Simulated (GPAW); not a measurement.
**Cost against accuracy in the optics of HgTe**

Settings are changed, step by step, from a base run on HgTe. The cell comes from an older database entry, whose edges can differ from later determinations, mostly by under a per cent.

Calculated with GPAW 26.7.0; DFT, RPBE, plane-wave PAW (GPAW data sets), scalar-relativistic, RPA, optical limit.

The database entry behind the starting cell is an old determination (1926), so it need not match the best structure at ambient conditions.

### 1. Starting point

It takes space group Fm-3m (No. 225, cubic). Conventional cell: a = 6.360 Å, b = 6.360 Å, c = 6.360 Å, α = 90.00°, β = 90.00°, γ = 90.00°. Nearest to Hg lie 6 Te at 3.18 Å. Te has 6 Hg at 3.18 Å nearest. Farther neighbours and most contacts between anions are not listed.

### 2. Ground state

First the ground state: is it a metal or has it a gap?

This step: DFT, RPBE, plane-wave PAW (GPAW data sets), scalar-relativistic, ground state (GPAW 26.7.0).

gs.py reads:

```python
from ase import Atoms
from ase.dft.bandgap import bandgap
from gpaw import GPAW, PW, FermiDirac

atoms = Atoms(['Hg', 'Te'],
              cell=[[0.00000000, 3.18000000, 3.18000000],
                    [3.18000000, 0.00000000, 3.18000000],
                    [3.18000000, 3.18000000, 0.00000000]],
              scaled_positions=[[0.00000000, 0.00000000, 0.00000000],
                                [0.50000000, 0.50000000, 0.50000000]],
              pbc=[True, True, True])
atoms.calc = GPAW(mode=PW(500), xc='RPBE', kpts={'size': (6, 6, 6), 'gamma': True},
                  occupations=FermiDirac(0.05), maxiter=150, txt='gs.txt')
print('energy (eV)', atoms.get_potential_energy())
print('Fermi level (eV)', atoms.calc.get_fermi_level())
print('valence electrons', atoms.calc.get_number_of_electrons())
print('gap (eV)', bandgap(atoms.calc, output=None)[0])
print('direct gap (eV)', bandgap(atoms.calc, direct=True, output=None)[0])
atoms.calc.write('gs.gpw')
```

On the command line:

```
> OMP_NUM_THREADS=1 python gs.py
```

Numbers of over 12 decimals in the logs are rounded to 6 here.

The log of the run:

```text
__  _  _
 | _ |_)|_||  |
 |__||  | ||/\| - 26.7.0

Versions:
  Python: 3.12.14
  ASE:    3.29.0
  Numpy:  2.5.5
  Scipy:  1.18.1
  Libxc:  7.0.0

Input parameters:
  mode=PW(ecut=500.0),
  kpts=MonkhorstPack(size=(6, 6, 6), gamma=True),
  maxiter=150,
  occupations=Occupations(name='fermi-dirac', width=0.05, fixmagmom=False),
  xc=XC(name='RPBE')

Diagonalizing LCAO Hamiltonian
Converting LCAO to pw mode

[...]
| band index |      eig [eV] | occ [0-2] |
|          0 |       -58.229 |     2.000 |
|        ... |               |           |
|          5 |        -1.747 |     2.000 |
|          6 |        -1.699 |     2.000 |
[...]
|         14 |        12.227 |     0.000 |
|         15 |        12.227 |     0.000 |

No gap
No difference between direct/indirect transitions

--- standard output ---
energy (eV) -3.398569
Fermi level (eV) 4.691470
valence electrons 24.0
gap (eV) 0.0
direct gap (eV) 0.0
[key lines of the parts left out:]
Converged in 10 steps
Free energy:      -3.405886
dipole moment: (-21.900582, -21.900582, -21.900582)  # |e|*Ang
```

Run time: 10 s. Hardware: 1 thread of Arm Neoverse V1, shared host; peak memory 0.16 GiB.

Read-outs, printed or worked out from the files:

```
energy       : -3.399 eV
Fermi energy : 4.691 eV
electrons    : 24
```

There are states at the Fermi level within the smearing, so the occupations stay smeared and the carriers get a Drude term.

### 3. Bands for the response

The response needs many more empty bands than the density does.

This step: DFT, RPBE, plane-wave PAW (GPAW data sets), scalar-relativistic, bands at fixed density (GPAW 26.7.0).

nscf.py reads:

```python
from ase.dft.bandgap import bandgap
from gpaw import GPAW, FermiDirac

calc = GPAW('gs.gpw').fixed_density(kpts={'size': (12, 12, 12), 'gamma': True}, nbands=50, convergence={'bands': 44},
                                    occupations=FermiDirac(0.05), txt='nscf.txt')
print('gap (eV)', bandgap(calc, output=None)[0])
print('direct gap (eV)', bandgap(calc, direct=True, output=None)[0])
print('top band over the Fermi level (eV)', min(calc.get_eigenvalues(kpt=k)[43] for k in range(len(calc.get_ibz_k_points()))) - calc.get_fermi_level())
calc.write('full.gpw', mode='all')
```

On the command line:

```
> OMP_NUM_THREADS=1 python nscf.py
```

The log of the run:

```text
Diagonalizing LCAO Hamiltonian
Converting LCAO to pw mode
convergence criteria:
- Maximum integral of absolute [eigenst]ate change: 4e-08 eV^2 / valence electron
maximum number of iterations: 150

SCF iterations
|iter     |      energy | eigst |  dens |
|iter:   1||             | +3.61 |       |
|iter:   2||             | +2.24 |       |
|iter:   3||             | +1.22 |       |
[...]
|iter:  13||             | -6.64 |       |
|iter:  14||             | -7.15 |       |
|iter:  15||             | -7.58c|       |
SCF steps: 15
  __  _  _
 | _ |_)|_||  |
 |__||  | ||/\| - 26.7.0

Versions:
  Python: 3.12.14
  ASE:    3.29.0
  Numpy:  2.5.5
  Scipy:  1.18.1
  Libxc:  7.0.0

Input parameters:
  mode=PW(ecut=500.0),
  convergence={'bands': 44},
  gpts=array([24, 24, 24]),
  kpts=MonkhorstPack(size=(12, 12, 12), gamma=True),
  maxiter=150,
  nbands=50,
  occupations=Occupations(name='fermi-dirac', width=0.05, fixmagmom=False),
  parallel={},
  xc=XC(name='RPBE')

--- standard output ---
gap (eV) 0.0
direct gap (eV) 0.0
top band over the Fermi level (eV) 30.447900
```

Elapsed: 2.6 min, on 1 thread; peak memory 0.28 GiB.

### 4. Dielectric function, RPA

Local fields let the induced charge screen the field inside the cell, which as a rule lowers ε, most along directions where the density is uneven.

This step: DFT, RPBE, plane-wave PAW (GPAW data sets), scalar-relativistic, RPA, optical limit (GPAW 26.7.0).

df.py reads:

```python
from gpaw.response.df import DielectricFunction

df = DielectricFunction('full.gpw', frequencies={'type': 'nonlinear', 'domega0': 0.03, 'omega2': 8},
                        ecut=50,
                        eta=0.1,
                        nbands=44,
                        rate=0.2,
                        txt='df.txt')
for direction in ['x']:
    df.get_dielectric_function(xc='RPA', direction=direction, filename=f'df_{direction}.csv')
```

On the command line:

```
> OMP_NUM_THREADS=1 python df.py
```

The log of the run:

```text
Using integrator: PointIntegrator
NonLinearFrequencyDescriptor(from 0.000 to 97.120 eV, 538 points)
Nonperiodic BCs:  [False False False]
Using integrator: PointIntegrator
NonLinearFrequencyDescriptor(from 0.000 to 97.120 eV, 538 points)
Nonperiodic BCs:  [False False False]
Using integrator: PointIntegrator

Calculating chi0 body with:
    Ground state adapter containing:
    Number of spins: 1
    Number of kpoints: 1728
    Number of irreducible kpoints: 72
    Number of completely occupied states: 10
    Number of partially occupied states: 13

[...]
Integral kind: spectral function wings

Calculating drude chi0 with:
    Number of frequency points:538
    Plasma frequency decay rate: 0.2 eV

    Ground state adapter containing:
    Number of spins: 1
    Number of kpoints: 1728
    Number of irreducible kpoints: 72
    Number of completely occupied states: 10
    Number of partially occupied states: 13

Symmetries of q_c:
    Direct symmetries (Uq -> q): 48
    Indirect symmetries (TUq -> q): 0
In total 48 allowed symmetries.

72 groups of equivalent kpoints. 95.833333% reduction.

Integral kind: intraband
Plasma frequency:
[[5.23+0.j 0.  -0.j 0.  -0.j]
 [0.  +0.j 5.23+0.j 0.  +0.j]
 [0.  +0.j 0.  -0.j 5.23+0.j]]
```

The job ended after 26 s (1 thread; peak memory 0.34 GiB).

The Im ε, E ∥ x has structure finer than the step of the table below, so its rows give means over 1 eV, whole bins alone (the curve runs from 0.619 to 19.9 eV). Peaks (eV: height): 1.7: 31.3, 2.1: 29.8.

Sum at mesh points, not converged in k. Im ε, E ∥ x against photon energy; means over each step:

```
photon energy (eV)  Im ε, E ∥ x
                 2         26.0
                 3         7.60
                 4         5.05
                 5         3.35
                 6         2.85
                 7         2.95
                 8         2.04
                 9         1.43
                10         1.07
                11         1.07
                12         1.02
                13        0.976
                14        0.666
                15        0.582
                16        0.468
                17        0.440
                18        0.469
                19        0.456
```

### 5. Broadening, 0.3 eV

Only the lines' width or shape changes, not the transitions.

Changes to df.py since step 4:

```diff
@@ -4,3 +4,3 @@
                         ecut=50,
-                        eta=0.1,
+                        eta=0.3,
                         nbands=44,
```

On the command line:

```
> OMP_NUM_THREADS=1 python df.py
```

The log of the run:

```text
Using integrator: PointIntegrator
NonLinearFrequencyDescriptor(from 0.000 to 97.120 eV, 538 points)
Nonperiodic BCs:  [False False False]
Using integrator: PointIntegrator
NonLinearFrequencyDescriptor(from 0.000 to 97.120 eV, 538 points)
Nonperiodic BCs:  [False False False]
Using integrator: PointIntegrator

Calculating chi0 body with:
    Ground state adapter containing:
    Number of spins: 1
    Number of kpoints: 1728
    Number of irreducible kpoints: 72
    Number of completely occupied states: 10
    Number of partially occupied states: 13

[...]
Integral kind: spectral function wings

Calculating drude chi0 with:
    Number of frequency points:538
    Plasma frequency decay rate: 0.2 eV

    Ground state adapter containing:
    Number of spins: 1
    Number of kpoints: 1728
    Number of irreducible kpoints: 72
    Number of completely occupied states: 10
    Number of partially occupied states: 13

Symmetries of q_c:
    Direct symmetries (Uq -> q): 48
    Indirect symmetries (TUq -> q): 0
In total 48 allowed symmetries.

72 groups of equivalent kpoints. 95.833333% reduction.

Integral kind: intraband
Plasma frequency:
[[5.23+0.j 0.  -0.j 0.  -0.j]
 [0.  +0.j 5.23+0.j 0.  +0.j]
 [0.  +0.j 0.  -0.j 5.23+0.j]]
```

The job ended after 26 s (1 thread; peak memory 0.34 GiB).

The Im ε has structure finer than the step of the table below, so its rows give means over 1 eV, whole bins alone (the curve runs from 0.619 to 19.9 eV). Peaks (eV: height): base run 1.7: 31.3, 2.1: 29.8; broadening, 0.3 eV 1.7: 22.3.

The runs together. The Im ε by photon energy; means over each step:

```
photon energy (eV)  base run  broadening, 0.3 eV
                 2      26.0                20.8
                 3      7.60                8.74
                 4      5.05                5.03
                 5      3.35                3.59
                 6      2.85                2.92
                 7      2.95                2.76
                 8      2.04                2.08
                 9      1.43                1.50
                10      1.07                1.15
                11      1.07                1.08
                12      1.02                1.03
                13     0.976               0.950
                14     0.666               0.700
                15     0.582               0.591
                16     0.468               0.490
                17     0.440               0.457
                18     0.469               0.470
                19     0.456               0.448
```

### 6. Carrier damping, 0.01 eV

The Drude term's damping is changed.

Changes to df.py since step 5:

```diff
@@ -4,5 +4,5 @@
                         ecut=50,
-                        eta=0.3,
+                        eta=0.1,
                         nbands=44,
-                        rate=0.2,
+                        rate=0.01,
                         txt='df.txt')
```

On the command line:

```
> OMP_NUM_THREADS=1 python df.py
```

The log of the run:

```text
Using integrator: PointIntegrator
NonLinearFrequencyDescriptor(from 0.000 to 97.120 eV, 538 points)
Nonperiodic BCs:  [False False False]
Using integrator: PointIntegrator
NonLinearFrequencyDescriptor(from 0.000 to 97.120 eV, 538 points)
Nonperiodic BCs:  [False False False]
Using integrator: PointIntegrator

Calculating chi0 body with:
    Ground state adapter containing:
    Number of spins: 1
    Number of kpoints: 1728
    Number of irreducible kpoints: 72
    Number of completely occupied states: 10
    Number of partially occupied states: 13

[...]
Integral kind: spectral function wings

Calculating drude chi0 with:
    Number of frequency points:538
    Plasma frequency decay rate: 0.01 eV

    Ground state adapter containing:
    Number of spins: 1
    Number of kpoints: 1728
    Number of irreducible kpoints: 72
    Number of completely occupied states: 10
    Number of partially occupied states: 13

Symmetries of q_c:
    Direct symmetries (Uq -> q): 48
    Indirect symmetries (TUq -> q): 0
In total 48 allowed symmetries.

72 groups of equivalent kpoints. 95.833333% reduction.

Integral kind: intraband
Plasma frequency:
[[5.23+0.j 0.  -0.j 0.  -0.j]
 [0.  +0.j 5.23+0.j 0.  +0.j]
 [0.  +0.j 0.  -0.j 5.23+0.j]]
```

Elapsed: 26 s, on 1 thread; peak memory 0.34 GiB.

The Im ε has structure finer than the step of the table below, so its rows give means over 0.5 eV, whole bins alone (the curve runs from 0.619 to 19.9 eV). Peaks (eV: height): base run 1.66: 31.3, 2.06: 29.8; carrier damping, 0.01 eV 0.68: 11.2, 1.66: 29.1, 2.06: 28.6.

The runs together. The Im ε by photon energy; means over each step:

```
photon energy (eV)  base run  carrier damping, 0.01 eV
               1.0      17.9                      7.21
               1.5      25.7                      22.6
               2.0      26.1                      24.8
               2.5      17.3                      16.6
               3.0      7.16                      6.77
               3.5      4.59                      4.35
               4.0      5.33                      5.16
               4.5      3.90                      3.78
               5.0      3.54                      3.46
               5.5      3.33                      3.26
               6.0      2.85                      2.80
               6.5      2.41                      2.37
               7.0      3.13                      3.10
               7.5      2.48                      2.45
               8.0      2.07                      2.05
               8.5      1.71                      1.69
               9.0      1.42                      1.41
               9.5      1.28                      1.27
              10.0      1.01                      1.00
              10.5      1.07                      1.06
              11.0      1.07                      1.07
              11.5      1.02                      1.01
              12.0     0.992                     0.986
              12.5      1.10                      1.09
              13.0     0.995                     0.991
              13.5     0.788                     0.784
              14.0     0.663                     0.659
              14.5     0.609                     0.606
              15.0     0.581                     0.578
              15.5     0.521                     0.518
              16.0     0.450                     0.447
              16.5     0.449                     0.447
              17.0     0.429                     0.427
              17.5     0.462                     0.460
              18.0     0.471                     0.469
              18.5     0.476                     0.475
              19.0     0.462                     0.461
              19.5     0.393                     0.392
```

### 7. One more variant

In this try the input is made faulty on purpose, to show what that does.

df.py reads:

```python
from gpaw.response.df import DielectricFunction

df = DielectricFunction('full.gpw', frequencies={'type': 'nonlinear', 'domega0': 0.03, 'omega2': 8},
                        ecut=1,
                        eta=0.1,
                        nbands=44,
                        rate=0.2,
                        txt='df.txt')
for direction in ['x']:
    df.get_dielectric_function(xc='RPA', direction=direction, filename=f'df_{direction}.csv')
```

On the command line:

```
> OMP_NUM_THREADS=1 python df.py
```

The log of the run:

```text
Using integrator: PointIntegrator
NonLinearFrequencyDescriptor(from 0.000 to 97.120 eV, 538 points)
Nonperiodic BCs:  [False False False]
Using integrator: PointIntegrator
NonLinearFrequencyDescriptor(from 0.000 to 97.120 eV, 538 points)
Nonperiodic BCs:  [False False False]
Using integrator: PointIntegrator

Calculating chi0 body with:
    Ground state adapter containing:
    Number of spins: 1
    Number of kpoints: 1728
    Number of irreducible kpoints: 72
    Number of completely occupied states: 10
    Number of partially occupied states: 13

    Linear response parametrization:
    q_c: [0.0, 0.0, 0.0]
    Number of frequency points: 538
    Planewave cutoff: 1.0
    Number of bands: 44
    Number of planewaves: 1
    Broadening (eta): 0.1

Integrating chi0 body.

Symmetries of q_c:
    Direct symmetries (Uq -> q): 48
    Indirect symmetries (TUq -> q): 0
In total 48 allowed symmetries.

72 groups of equivalent kpoints. 95.833333% reduction.

Integral kind: spectral function

Calculating chi0 optical extensions with:
    Ground state adapter containing:
    Number of spins: 1
    Number of kpoints: 1728
    Number of irreducible kpoints: 72
    Number of completely occupied states: 10
    Number of partially occupied states: 13

    Linear response parametrization:
    Number of frequency points: 538
    Planewave cutoff: 1.0
    Number of bands: 44
    Number of planewaves: 1
    Broadening (eta): 0.1
Integrating chi0 head and wings.

Symmetries of q_c:
    Direct symmetries (Uq -> q): 48
    Indirect symmetries (TUq -> q): 0
In total 48 allowed symmetries.

72 groups of equivalent kpoints. 95.833333% reduction.

Integral kind: spectral function wings

Calculating drude chi0 with:
    Number of frequency points:538
    Plasma frequency decay rate: 0.2 eV

    Ground state adapter containing:
    Number of spins: 1
    Number of kpoints: 1728
    Number of irreducible kpoints: 72
    Number of completely occupied states: 10
    Number of partially occupied states: 13

Symmetries of q_c:
    Direct symmetries (Uq -> q): 48
    Indirect symmetries (TUq -> q): 0
In total 48 allowed symmetries.

72 groups of equivalent kpoints. 95.833333% reduction.

Integral kind: intraband
Plasma frequency:
[[5.23+0.j 0.  -0.j 0.  -0.j]
 [0.  +0.j 5.23+0.j 0.  +0.j]
 [0.  +0.j 0.  -0.j 5.23+0.j]]
```

Wall time 25 s (1 thread); peak memory 0.26 GiB.

The run finished. A setting was moved off its sound value on purpose, so it serves as a test and not as the result.

The fault put into the input: a local-field cutoff so low that hardly any G vector is left.

The cure is to go back to the base run's input.

The Im ε has structure finer than the step of the table below, so its rows give means over 1 eV, whole bins alone (the curve runs from 0.619 to 19.9 eV). Peaks (eV: height): sound run 1.7: 31.3, 2.1: 29.8; this run 1.7: 33.2, 2.1: 31.8.

The runs together. The Im ε by photon energy; means over each step:

```
photon energy (eV)  sound run  this run
                 2       26.0      27.1
                 3       7.60      7.38
                 4       5.05      5.26
                 5       3.35      3.74
                 6       2.85      3.33
                 7       2.95      3.83
                 8       2.04      2.67
                 9       1.43      1.83
                10       1.07      1.41
                11       1.07      1.45
                12       1.02      1.23
                13      0.976     0.901
                14      0.666     0.616
                15      0.582     0.552
                16      0.468     0.459
                17      0.440     0.431
                18      0.469     0.472
                19      0.456     0.420
```

[end of part 1 of 2]

[Machine, clock and banner lines and Python warnings are left out of the logs.]

[Logs are printed without paths, hosts, clocks, repeated set-up lines and the standing remarks that a program may print on its own settings, such as how far it seeks lower states.]

[Hosts, paths, dates, database ids (printed as entryN), source tags and the programs' standing remarks are cut or masked in the printed files.]
